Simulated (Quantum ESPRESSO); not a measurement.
# CaSe (Fm-3m): phonons against volume, part 5 of 8

Aim: how the vibrations of CaSe shift with volume, and the expansion that follows.

Experimental results on record:
- heat capacity C_P per formula unit 48.1 J/mol/K near room temperature (given in “High-Throughput Prediction of Finite-Temperature Properties using the Quasi-Harmonic Approximation”, 2016, arXiv:1603.06924)

Quantum ESPRESSO 7.5; DFT PBE, scalar-relativistic, plane waves, GBRV ultrasoft pseudopotentials.

So far. Step 4 (Self-consistent run): On a basis chosen for the relaxed cell the pressure is 0.001 GPa, small enough for phonons. Step 5 (Zone-centre response): The Born charges sum to zero within 0.0054 e; the rest is removed before use. Acoustic frequencies in this log differ from zero by the error of the sum rule, which ph.x does not impose.

The database entry behind the starting cell differs from later determinations by our own check (0.1 to 0.3 % short, probably kX units), so it need not match the best structure at ambient conditions.

### 6. A displaced supercell

One atom (for the harmonic constants) or a pair of atoms (for the cubic ones) is moved by a few hundredths of an ångström; the forces on all atoms give a column of force constants. The threshold is tight because the forces are small.

System of this step: CaSe. It takes space group Imm2 (No. 44, orthorhombic). Conventional cell: a = 8.425 Å, b = 11.914 Å, c = 8.425 Å, α = 90.00°, β = 90.00°, γ = 90.00°. Nearest to Ca lie 6 Se at 2.98 Å. Nearest to Ca lie 6 Se at 2.98 to 2.99 Å. Ca has 6 Se at 2.96 to 2.98 Å nearest. Nearest to Se lie 6 Ca at 2.96 to 2.99 Å. Nearest to Se lie 6 Ca at 2.98 Å. Farther neighbours and most contacts between anions are not listed.

Input file disp-00002.in:

```
 &control
    calculation='scf',
    prefix='x',
    outdir='./tmp',
    pseudo_dir='./pseudo',
    tprnfor=.true.,
    disk_io='none',
 /
 &system
    ibrav=0,
    nat=16,
    ntyp=2,
    ecutwfc=40.0,
    ecutrho=240.0,
    occupations='fixed',
    nbnd=66,
 /
 &electrons
    conv_thr=1.0d-11,
    mixing_beta=0.7,
    electron_maxstep=100,
 /
ATOMIC_SPECIES
 Ca     40.0780  Ca.upf
 Se     78.9710  Se.upf
CELL_PARAMETERS angstrom
     0.000000000    5.957211980    5.957211980
     5.957211980    0.000000000    5.957211980
     5.957211980    5.957211980    0.000000000
ATOMIC_POSITIONS crystal
 Ca     0.000000000   0.000000000   0.000000000
 Ca     0.500000000   0.000000000   0.000000000
 Ca     0.000000000   0.500000000   0.000000000
 Ca     0.500000000   0.500000000   0.000000000
 Ca     0.000000000   0.000000000   0.500000000
 Ca     0.500000000   0.000000000   0.500000000
 Ca     0.000000000   0.500000000   0.500000000
 Ca     0.500000000   0.500000000   0.500000000
 Se     0.252373952   0.250000000   0.250000000
 Se     0.750000000   0.250000000   0.250000000
 Se     0.250000000   0.750000000   0.250000000
 Se     0.750000000   0.750000000   0.250000000
 Se     0.250000000   0.250000000   0.750000000
 Se     0.750000000   0.250000000   0.750000000
 Se     0.250000000   0.750000000   0.750000000
 Se     0.750000000   0.750000000   0.750000000
K_POINTS automatic
 3 3 3 0 0 0
```

Run with:

```bash
> OMP_NUM_THREADS=1 mpirun -n 2 pw.x -nk 2 -in disp-00002.in > disp-00002.out
```

The log of the run:

```text
[banner, memory and clock lines left out]
Program PWSCF v.7.5

     Message from routine setup:
     using ibrav=0 with symmetry is DISCOURAGED, use correct ibrav instead

     G-vector sticks info

     bravais-lattice index     =            0
     lattice parameter (alat)  =      15.9205  a.u.
     unit-cell volume          =    2853.3547 (a.u.)^3
     number of atoms/cell      =           16
     number of atomic types    =            2
     number of electrons       =       128.00
     number of Kohn-Sham states=           66
     kinetic-energy cutoff     =      40.0000  Ry
     charge density cutoff     =     240.0000  Ry
     scf convergence threshold =      1.0E-11
     mixing beta               =       0.7000
     number of iterations used =            8  plain     mixing
     Exchange-correlation= SLA  PW   PBE  PBE
                           (   1   4   3   4   0   0   0)

     celldm(1)=  15.920508  celldm(2)=   0.000000  celldm(3)=   0.000000
     celldm(4)=   0.000000  celldm(5)=   0.000000  celldm(6)=   0.000000

     crystal axes: (cart. coord. in units of alat)
               a(1) = (   0.000000   0.707107   0.707107 )
               a(2) = (   0.707107   0.000000   0.707107 )
               a(3) = (   0.707107   0.707107   0.000000 )

     reciprocal axes: (cart. coord. in units 2 pi/alat)
               b(1) = ( -0.707107  0.707107  0.707107 )
               b(2) = (  0.707107 -0.707107  0.707107 )
               b(3) = (  0.707107  0.707107 -0.707107 )

     PseudoPot. # 1 for Ca read from file:
     ./pseudo/Ca.upf
     Pseudo is Ultrasoft + core correction, Zval = 10.0
     Using radial grid of  845 points,  6 beta functions with:
                l(1) =   0
                l(2) =   0
                l(3) =   1
                l(4) =   1
                l(5) =   2
                l(6) =   2
     Q(r) pseudized with  8 coefficients,  rinner =    1.500   1.500   1.500
                                                       1.500   1.500

     PseudoPot. # 2 for Se read from file:
     ./pseudo/Se.upf
     Pseudo is Ultrasoft + core correction, Zval =  6.0
     Using radial grid of  877 points,  6 beta functions with:
                l(1) =   0
                l(2) =   0
                l(3) =   1
                l(4) =   1
                l(5) =   2
                l(6) =   2
     Q(r) pseudized with  8 coefficients,  rinner =    1.300   1.300   1.300
                                                       1.300   1.300

     atomic species   valence    mass     pseudopotential
     Ca               10.00    40.07800     Ca( 1.00)
     Se                6.00    78.97100     Se( 1.00)

      4 Sym. Ops. (no inversion) found ( 2 have fractional translation)

   Cartesian axes

     site n.     atom                  positions (alat units)
         1        Ca     tau(   1) = (   0.0000000   0.0000000   0.0000000  )
         2        Ca     tau(   2) = (   0.0000000   0.3535534   0.3535534  )
         3        Ca     tau(   3) = (   0.3535534   0.0000000   0.3535534  )
         4        Ca     tau(   4) = (   0.3535534   0.3535534   0.7071068  )
         5        Ca     tau(   5) = (   0.3535534   0.3535534   0.0000000  )
         6        Ca     tau(   6) = (   0.3535534   0.7071068   0.3535534  )
         7        Ca     tau(   7) = (   0.7071068   0.3535534   0.3535534  )
         8        Ca     tau(   8) = (   0.7071068   0.7071068   0.7071068  )
         9        Se     tau(   9) = (   0.3535534   0.3552320   0.3552320  )
        10        Se     tau(  10) = (   0.3535534   0.7071068   0.7071068  )
        11        Se     tau(  11) = (   0.7071068   0.3535534   0.7071068  )
        12        Se     tau(  12) = (   0.7071068   0.7071068   1.0606602  )
        13        Se     tau(  13) = (   0.7071068   0.7071068   0.3535534  )
        14        Se     tau(  14) = (   0.7071068   1.0606602   0.7071068  )
        15        Se     tau(  15) = (   1.0606602   0.7071068   0.7071068  )
        16        Se     tau(  16) = (   1.0606602   1.0606602   1.0606602  )

     number of k points=     8
                       cart. coord. in units 2pi/alat
        k(    1) = (   0.0000000   0.0000000   0.0000000), wk =   0.0740741
        k(    2) = (   0.2357023   0.2357023  -0.2357023), wk =   0.2962963
        k(    3) = (   0.4714045   0.0000000  -0.0000000), wk =   0.1481481
        k(    4) = (  -0.0000000  -0.4714045   0.4714045), wk =   0.1481481
        k(    5) = (   0.2357023   0.2357023   0.2357023), wk =   0.2962963
        k(    6) = (  -0.0000000   0.4714045   0.0000000), wk =   0.2962963
        k(    7) = (  -0.4714045  -0.0000000  -0.4714045), wk =   0.5925926
        k(    8) = (   0.0000000   0.4714045   0.4714045), wk =   0.1481481

     Dense  grid:   179087 G-vectors     FFT dimensions: (  80,  80,  80)

     Smooth grid:    97541 G-vectors     FFT dimensions: (  72,  72,  72)

     Initial potential from superposition of free atoms

     starting charge     127.9558, renormalised to     128.0000
     Starting wfcs are  112 randomized atomic wfcs

     per-process dynamical memory:   199.1 Mb

     Self-consistent Calculation

     iteration #  1     ecut=    40.00 Ry     beta= 0.70
     Davidson diagonalization with overlap
     ethr =  1.00E-02,  avg # of iterations =  2.0

     Threshold (ethr) on eigenvalues was too large:
     Diagonalizing with lowered threshold

     Davidson diagonalization with overlap
     ethr =  3.29E-04,  avg # of iterations =  2.0

     total energy              =    -950.50202938 Ry
     estimated scf accuracy    <       0.37781621 Ry

     iteration #  2     ecut=    40.00 Ry     beta= 0.70
     Davidson diagonalization with overlap
     ethr =  2.95E-04,  avg # of iterations =  3.0

     total energy              =    -950.58901855 Ry
     estimated scf accuracy    <       0.07370445 Ry

     iteration #  3     ecut=    40.00 Ry     beta= 0.70
     Davidson diagonalization with overlap
     ethr =  5.76E-05,  avg # of iterations =  3.6

     total energy              =    -950.60496119 Ry
     estimated scf accuracy    <       0.00218722 Ry

     iteration #  4     ecut=    40.00 Ry     beta= 0.70
     Davidson diagonalization with overlap
     ethr =  1.71E-06,  avg # of iterations =  5.4

     total energy              =    -950.60562495 Ry
     estimated scf accuracy    <       0.00135496 Ry

     iteration #  5     ecut=    40.00 Ry     beta= 0.70
     Davidson diagonalization with overlap
     ethr =  1.06E-06,  avg # of iterations =  2.2

     total energy              =    -950.60582834 Ry
     estimated scf accuracy    <       0.00019952 Ry

     iteration #  6     ecut=    40.00 Ry     beta= 0.70
     Davidson diagonalization with overlap
     ethr =  1.56E-07,  avg # of iterations =  5.4

     total energy              =    -950.60589391 Ry
     estimated scf accuracy    <       0.00001315 Ry

     iteration #  7     ecut=    40.00 Ry     beta= 0.70
     Davidson diagonalization with overlap
     ethr =  1.03E-08,  avg # of iterations =  7.1

     total energy              =    -950.60591268 Ry
     estimated scf accuracy    <       0.00000022 Ry

     iteration #  8     ecut=    40.00 Ry     beta= 0.70
     Davidson diagonalization with overlap
     ethr =  1.69E-10,  avg # of iterations =  7.0

     total energy              =    -950.60591292 Ry
     estimated scf accuracy    <       0.00000015 Ry

     iteration #  9     ecut=    40.00 Ry     beta= 0.70
     Davidson diagonalization with overlap
     ethr =  1.16E-10,  avg # of iterations =  2.6

     total energy              =    -950.60591295 Ry
     estimated scf accuracy    <          3.7E-09 Ry

     iteration # 10     ecut=    40.00 Ry     beta= 0.70
     Davidson diagonalization with overlap
     ethr =  2.88E-12,  avg # of iterations =  6.9

     total energy              =    -950.60591296 Ry
     estimated scf accuracy    <          2.0E-09 Ry

     iteration # 11     ecut=    40.00 Ry     beta= 0.70
     Davidson diagonalization with overlap
     ethr =  1.60E-12,  avg # of iterations =  2.0

     total energy              =    -950.60591296 Ry
     estimated scf accuracy    <          2.3E-10 Ry

     iteration # 12     ecut=    40.00 Ry     beta= 0.70
     Davidson diagonalization with overlap
     ethr =  1.76E-13,  avg # of iterations =  5.6

     End of self-consistent calculation

          k = 0.0000 0.0000 0.0000 ( 12051 PWs)   bands (ev):

   -34.0393 -34.0364 -34.0293 -34.0276 -34.0275 -34.0256 -34.0178 -34.0165
   -15.1214 -15.1207 -15.1207 -15.1205 -15.0927 -15.0920 -15.0914 -15.0496
   -15.0494 -15.0492 -15.0479 -15.0478 -15.0477 -15.0273 -15.0273 -15.0259
   -15.0249 -15.0249 -15.0239 -15.0226 -15.0225 -15.0157 -15.0146 -15.0132
    -5.9190  -5.3651  -5.3651  -5.3651  -5.2645  -5.2645  -5.2645  -5.2645
     2.6053   2.6054   2.6054   2.6054   3.3390   3.3390   3.3390   4.6562
     4.6562   4.6563   4.6563   4.6563   4.6563   4.6563   4.6564   4.8914
     4.8914   4.8915   4.8915   4.8915   4.8915   5.8056   5.8056   5.8056
     7.8815   7.8816

          k = 0.2357 0.2357-0.2357 ( 12191 PWs)   bands (ev):

   -34.0384 -34.0370 -34.0289 -34.0280 -34.0271 -34.0261 -34.0176 -34.0169
   -15.1073 -15.1070 -15.1069 -15.0962 -15.0885 -15.0875 -15.0869 -15.0563
   -15.0549 -15.0538 -15.0465 -15.0432 -15.0431 -15.0427 -15.0374 -15.0352
   -15.0324 -15.0322 -15.0306 -15.0294 -15.0219 -15.0212 -15.0180 -15.0168
    -5.7683  -5.4427  -5.3417  -5.3410  -5.3403  -5.2914  -5.2908  -5.2900
     2.9246   2.9263   2.9280   3.1898   3.3745   3.3756   3.3767   4.3733
     4.3791   4.3819   4.3857   4.3874   4.3922   4.6471   4.7104   4.7105
     4.7106   4.8277   4.8278   4.8279   4.8805   4.8806   5.4347   5.4348
     8.5835   8.5884

          k = 0.4714 0.0000-0.0000 ( 12174 PWs)   bands (ev):

[...]
8.1992   8.9883

          k =-0.0000-0.4714 0.4714 ( 12230 PWs)   bands (ev):

[...]
9.0712   9.0713

          k = 0.2357 0.2357 0.2357 ( 12191 PWs)   bands (ev):

[...]
8.5849   8.5879

          k =-0.0000 0.4714 0.0000 ( 12174 PWs)   bands (ev):

[...]
8.1992   8.9884

          k =-0.4714-0.0000-0.4714 ( 12230 PWs)   bands (ev):

[...]
9.0710   9.0716

          k = 0.0000 0.4714 0.4714 ( 12230 PWs)   bands (ev):

   -34.0385 -34.0364 -34.0290 -34.0281 -34.0271 -34.0261 -34.0183 -34.0165
   -15.0956 -15.0896 -15.0868 -15.0847 -15.0806 -15.0803 -15.0762 -15.0682
   -15.0670 -15.0612 -15.0587 -15.0536 -15.0503 -15.0403 -15.0394 -15.0355
   -15.0354 -15.0334 -15.0309 -15.0307 -15.0285 -15.0283 -15.0268 -15.0157
    -5.5745  -5.5020  -5.5020  -5.3542  -5.3541  -5.2787  -5.2786  -5.2785
     3.3073   3.3074   3.3447   3.3450   3.4454   3.5289   3.5289   3.8016
     3.8019   4.0417   4.0417   4.4578   4.4578   4.5125   4.5125   4.6607
     4.6610   4.6705   4.8589   4.8591   5.0040   5.0237   5.0539   5.0542
     9.0713   9.0714

     highest occupied, lowest unoccupied level (ev):     5.8056    7.8815

!    total energy              =    -950.60591296 Ry
     estimated scf accuracy    <          1.0E-11 Ry

     The total energy is the sum of the following terms:
     one-electron contribution =    -237.95099746 Ry
     hartree contribution      =     157.11436711 Ry
     xc contribution           =    -333.73049030 Ry
     ewald contribution        =    -536.03879231 Ry

     convergence has been achieved in  12 iterations

     Forces acting on atoms (cartesian axes, Ry/au):

     atom    1 type  1   force =     0.00000111    0.00000227    0.00000227
     atom    2 type  1   force =     0.00000125    0.00007311    0.00007311
     atom    3 type  1   force =    -0.00000000    0.00059171    0.00007492
     atom    4 type  1   force =     0.00000000    0.00007096    0.00064797
     atom    5 type  1   force =     0.00000000    0.00007492    0.00059171
     atom    6 type  1   force =     0.00000000    0.00064797    0.00007096
     atom    7 type  1   force =    -0.00000125    0.00007311    0.00007311
     atom    8 type  1   force =    -0.00000111    0.00000227    0.00000227
     atom    9 type  2   force =     0.00000000   -0.00244909   -0.00244909
     atom   10 type  2   force =     0.00000000    0.00047770    0.00047770
     atom   11 type  2   force =     0.00028169   -0.00003540    0.00019595
     atom   12 type  2   force =    -0.00028169    0.00019595   -0.00003540
     atom   13 type  2   force =     0.00028169    0.00019595   -0.00003540
     atom   14 type  2   force =    -0.00028169   -0.00003540    0.00019595
     atom   15 type  2   force =    -0.00000000   -0.00008572   -0.00008572
     atom   16 type  2   force =     0.00000000    0.00019968    0.00019968

     Total force =     0.003822     Total SCF correction =     0.000002
     Message from routine punch:
     Nothing written, as per user request (disk_io='none')
```

Elapsed: 2.9 min, on 2 MPI ranks of Arm Neoverse V2, shared host.

Numbers from this step:

```yaml
gap_on_the_k_mesh: 2.076 eV
```

Force by atom:

| atom | x (eV/Å) | y (eV/Å) | z (eV/Å) | size |
| --- | --- | --- | --- | --- |
| Ca1 | 0.0000 | 0.0001 | 0.0001 | 0.0001 |
| Ca2 | 0.0000 | 0.0019 | 0.0019 | 0.0027 |
| Ca3 | 0.0000 | 0.0152 | 0.0019 | 0.0153 |
| Ca4 | 0.0000 | 0.0018 | 0.0167 | 0.0168 |
| Ca5 | 0.0000 | 0.0019 | 0.0152 | 0.0153 |
| Ca6 | 0.0000 | 0.0167 | 0.0018 | 0.0168 |
| Ca7 | 0.0000 | 0.0019 | 0.0019 | 0.0027 |
| Ca8 | 0.0000 | 0.0001 | 0.0001 | 0.0001 |
| Se9 | 0.0000 | -0.0630 | -0.0630 | 0.0891 |
| Se10 | 0.0000 | 0.0123 | 0.0123 | 0.0174 |
| Se11 | 0.0072 | -0.0009 | 0.0050 | 0.0089 |
| Se12 | -0.0072 | 0.0050 | -0.0009 | 0.0089 |
| Se13 | 0.0072 | 0.0050 | -0.0009 | 0.0089 |
| Se14 | -0.0072 | -0.0009 | 0.0050 | 0.0089 |
| Se15 | 0.0000 | -0.0022 | -0.0022 | 0.0031 |
| Se16 | 0.0000 | 0.0051 | 0.0051 | 0.0073 |

At this level the gap is 2.08 eV on the k-mesh of the self-consistent run, which can miss the band edges.

### 7. Forces on a displaced cell

One atom (for the harmonic constants) or a pair of atoms (for the cubic ones) is moved by a few hundredths of an ångström; the forces on all atoms give a column of force constants. The threshold is tight because the forces are small.

disp-00001.in, as its differences from disp-00002.in of step 6:

```diff
@@ -30,3 +30,3 @@
 ATOMIC_POSITIONS crystal
- Ca     0.000000000   0.000000000   0.000000000
+ Ca     0.002373952   0.000000000   0.000000000
  Ca     0.500000000   0.000000000   0.000000000
@@ -38,3 +38,3 @@
  Ca     0.500000000   0.500000000   0.500000000
- Se     0.252373952   0.250000000   0.250000000
+ Se     0.250000000   0.250000000   0.250000000
  Se     0.750000000   0.250000000   0.250000000
```

Run with:

```bash
> OMP_NUM_THREADS=1 mpirun -n 2 pw.x -nk 2 -in disp-00001.in > disp-00001.out
```

The log of the run:

```text
[banner, memory and clock lines left out]
Program PWSCF v.7.5

     Message from routine setup:
     using ibrav=0 with symmetry is DISCOURAGED, use correct ibrav instead

     G-vector sticks info

     bravais-lattice index     =            0
     lattice parameter (alat)  =      15.9205  a.u.
     unit-cell volume          =    2853.3547 (a.u.)^3
     number of atoms/cell      =           16
     number of atomic types    =            2
     number of electrons       =       128.00
[...]
atom    1 type  1   force =    -0.00000000   -0.00235756   -0.00235756
     atom    2 type  1   force =    -0.00000000    0.00064554    0.00064554
     atom    3 type  1   force =     0.00054016   -0.00001478    0.00010529
[...]
atom   15 type  2   force =     0.00000428    0.00007320    0.00007320
     atom   16 type  2   force =     0.00000018    0.00000231    0.00000231

     Total force =     0.003936     Total SCF correction =     0.000004
     Message from routine punch:
     Nothing written, as per user request (disk_io='none')
[key lines of the parts left out:]
!    total energy              =    -950.60591540 Ry
convergence has been achieved in  13 iterations
```

Elapsed: 3.3 min, on 2 MPI ranks; 6.7 min of CPU time.

(Part 5 of 8 ends here.)

[Logs are printed without paths, hosts, clocks, repeated set-up lines and the standing remarks that a program may print on its own settings, such as how far it seeks lower states.]

[Hosts, paths, dates, database ids (printed as entryN), source tags and the programs' standing remarks are cut or masked in the printed files.]

[A step with changed settings may run another functional than the one named; its input shows which.]

[Of the runs on displaced cells, only some may be shown.]
